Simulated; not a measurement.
## AlP (F-43m): optical mode 2 T2, doublet against strain, fitted and tested on a withheld row

The database entry behind the starting cell differs from later determinations by our own check (0.1 to 0.3 % short, probably kX units), so it need not match the best structure at ambient conditions.

System: AlP (F-43m), 1 Al and 1 P in the cell. From the study “AlP (F-43m) under biaxial strain in the (001) plane”.

Method: DFT LDA, scalar-relativistic, plane waves, PAW; PAW set soft_1. Settings shared by all rows: cutoff 420 eV. These are harmonic frequencies at zero temperature: anharmonic shifts, linewidths and thermal expansion are left out. The PAW files were made for PBE; the program adapts parts of them to the functional of the run, but their partial waves stay those of PBE, an approximation that was not tested in this session. Only the zone centre was solved, so an instability at another wavevector cannot show here.

Without the LO-TO term; optical modes are counted from below at rest and tracked from member to member by their patterns, and modes that stay within 0.3 cm⁻¹ of each other stand once; labels, where given, are those at rest; the edges not held and the atoms are relaxed in each cell.

Computed values, one withheld:

```
strain (%)  optical mode 2 T2, doublet (cm⁻¹)
        -4                             453.51
        -3                             450.70
        -2                             447.53
        -1                             444.02
         0                             440.13
         1                             435.96
         2                             431.46
         3                             426.66
         4                                  ?
```

Q: Choose a law, fit it, and give the withheld optical mode 2 T2, doublet (strain = 4 %).

**Law.** A mode that keeps its pattern shifts smoothly with strain, linearly at first; a cubic holds the slope and its change. In symbols, ω = c0 + c1 x + c2 x² + c3 x³, x in %, with optical mode 2 T2, doublet in cm⁻¹.

**Fit.** Least squares on 8 rows gives c0 = 440.144, c1 = -4.0277, c2 = -0.16245 and c3 = 0.002298.

```
strain (%)  computed      fit  computed − fit
        -4    453.51  453.509           0.001
        -3    450.70  450.703          -0.003
        -2    447.53  447.531          -0.001
        -1    444.02  444.007           0.013
         0    440.13  440.144          -0.014
         1    435.96  435.956           0.004
         2    431.46  431.457           0.003
         3    426.66  426.661          -0.001
```

At zero strain the mode shifts by -4.03 cm⁻¹, or -0.915 %, for each percent of strain.

**Prediction.** At strain = 4 % the law predicts 421.581 cm⁻¹. The computed value is 421.53 cm⁻¹, 0.051 below the prediction (under 0.1 % of it). The row lies beyond the fitted rows, so this is an extrapolation. The miss is 7.2 times the rms residual of the fit, 0.007.

Wall times in the study that this comes from, which may hold more runs than are used here (LDA, AlP, 2 atoms, cutoff 420 eV), all on 4 threads of Intel Xeon Platinum 8488C (Sapphire Rapids), shared host:

| run | k-mesh | runs | wall time |
| --- | --- | --- | --- |
| cell relaxation | 8×8×8 | 1 | 1.4 s |
| cell relaxation | 12×12×12 | 9 | 1.3 to 6.7 s each |
| DFPT phonons | 12×12×12 | 9 | 11 to 38 s each |

[Logs are printed without paths, hosts, clocks, repeated set-up lines and the standing remarks that a program may print on its own settings, such as how far it seeks lower states.]

[Hosts, paths, dates, database ids (printed as entryN), source tags and the programs' standing remarks are cut or masked in the printed files.]
